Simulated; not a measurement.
# GaSb (F-43m): stress along the axis against strain, fitted and tested on a withheld row

The database entry behind the starting cell differs from later determinations by our own check (about 0.4 % long), so it need not match the best structure at ambient conditions.

System: GaSb (F-43m), 1 Ga and 1 Sb in the cell. From the study “GaSb (F-43m): modes against uniaxial strain along [110]”.

Method: DFT PBEsol, scalar-relativistic, plane waves, PAW; PAW set soft_1. Settings shared by all rows: cutoff 420 eV, 12×12×12 k-mesh, Gaussian occupations. Spin-orbit coupling is left out, which can matter for the heavy elements here. The PAW files were made for PBE; the program adapts parts of them to the functional of the run, but their partial waves stay those of PBE, an approximation that was not tested in this session. Only the zone centre was solved, so an instability at another wavevector cannot show here. The k mesh is shifted off Γ, so the gap on the mesh misses a band edge that lies there. The shift also lowers the symmetry that the program can use, which splits degenerate modes slightly; labels are left out.

Stress is positive in compression; energies are extrapolated to zero smearing, and E0 is that at rest; the edges not held and the atoms are relaxed in each cell; all runs use 12×12×12 k points and Gaussian smearing of 0.015 eV.

The table, with one value held back:

```tsv
strain (%)	stress along the axis (GPa)
-4	3.638
-3	2.659
-2	1.725
-1	0.838
0	-0.006
1	-0.807
2	-1.561
3	?
4	-2.947
```

Choose a law, fit it, and give the withheld stress along the axis (strain = 3 %).

**Law.** Hooke's law makes the stress proportional to the strain at first, and higher-order elasticity bends the line, so a cubic is fitted; stress is positive in compression. In symbols, σ = c0 + c1 x + c2 x² + c3 x³, x in %, with stress along the axis in GPa.

**Fit.** Least squares on 8 rows gives c0 = -0.0061688, c1 = -0.82142, c2 = 0.021985 and c3 = -1.0606e-4.

```tsv
strain (%)	computed	fit	computed − fit
-4	3.638	3.6381	-0.0001
-3	2.659	2.6588	0.0002
-2	1.725	1.7255	-0.0005
-1	0.838	0.8373	0.0007
0	-0.006	-0.0062	0.0002
1	-0.807	-0.8057	-0.0013
2	-1.561	-1.5619	0.0009
4	-2.947	-2.9469	-0.0001
```

The slope at zero strain gives a Young’s modulus of −100 c1 = 82.1 GPa along [110].

**Prediction.** At strain = 3 % the law predicts -2.2754 GPa. The computed value is -2.274 GPa, 0.0014 above the prediction (0.1 % of it). The row lies between fitted rows, so this is an interpolation. The miss is 2.2 times the rms residual of the fit, 0.0006.

Wall times in the study that this comes from, which may hold more runs than are used here (PBEsol, GaSb, 2 atoms, k-mesh 12×12×12, cutoff 420 eV), all on 4 threads of Intel Xeon at 2.60GHz (Ice Lake), shared host:

| run | runs | wall time |
| --- | --- | --- |
| cell relaxation | 10 | 8 to 48 s each |
| DFPT phonons | 9 | 30 to 85 s each |

[Logs are printed without paths, hosts, clocks, repeated set-up lines and the standing remarks that a program may print on its own settings, such as how far it seeks lower states.]

[Hosts, paths, dates, database ids (printed as entryN), source tags and the programs' standing remarks are cut or masked in the printed files.]
